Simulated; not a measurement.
The system is EuMg2Bi2, space group P-3m1.

```
Eu Mg Bi
1.0
     4.77160    0.00000    0.00000
    -4.77160    8.26465    0.00000
     0.00000    0.00000    7.83650
Eu Mg Bi
2 4 4
Direct
  0.00000 0.00000 0.00000
  0.00000 0.50000 0.00000
  0.66667 0.16667 0.62760
  0.66667 0.66667 0.62760
  0.33333 0.33333 0.37240
  0.33333 0.83333 0.37240
  0.66667 0.16667 0.24992
  0.66667 0.66667 0.24992
  0.33333 0.33333 0.75008
  0.33333 0.83333 0.75008
```

Level of theory: LDA with U = 6 eV on Eu f; plane-wave spin-polarised DFT, collinear, default PAW files, self-consistent single point. Run with cutoff 420 eV, 10×5×6 k-mesh, Fermi-Dirac occupations, smearing width 0.1 eV, search for lower states off, initial order antiferro q=(0,1/2,0) +-, supercell matrix ([1, 0, 0], [0, 2, 0], [0, 0, 1]), start orbitals atoms, PAW set soft 2, starting moments 7 -7 0 0 0 0 0 0 0 0 μB. Functional: LDA with U = 6 eV on Eu f. The cell is a database entry; whether it is the phase that this substance takes at low temperature was not checked, so the results belong to this structure alone. The program's own search for lower states was off in the run that this rests on. The 4f shell is half filled, so it carries no orbital moment to first order.

**Question.** Predict the site moment.

By Hund's rule a half-filled 4f shell holds seven parallel spins, so Eu carries about 7 μB. Opposed moments of equal size cancel, so the cell has no net moment. Symmetry leaves 3 kinds of site among the 10 atoms, and equivalent atoms carry values of equal size. Of the site moment by atom, the largest in size is 6.96 μB, on Eu1.

Site moment by atom:

| atom | site moment (μB) |
| --- | --- |
| Eu1 | 6.96 |
| Eu2 | -6.96 |
| Mg3 | 0.00 |
| Mg4 | 0.00 |
| Mg5 | 0.00 |
| Mg6 | 0.00 |
| Bi7 | 0.00 |
| Bi8 | 0.00 |
| Bi9 | 0.00 |
| Bi10 | 0.00 |

Measured cost: 96 s on 4 threads of Arm Neoverse V2, shared host (SCF, LDA+U, spin-polarised, EuMg2Bi2, 10 atoms, k-mesh 10×5×6, cutoff 420 eV).

[Logs and program files are shortened in this print: banners, set-up blocks, solver, clock and traceback lines can be left out without a mark of their own.]

[Logs are printed without paths, hosts, clocks, repeated set-up lines and the standing remarks that a program may print on its own settings, such as how far it seeks lower states.]

[Hosts, paths, dates, database ids (printed as entryN), source tags and the programs' standing remarks are cut or masked in the printed files.]

[Where a cell is said to come from a database of computed structures, the database is the Materials Project.]
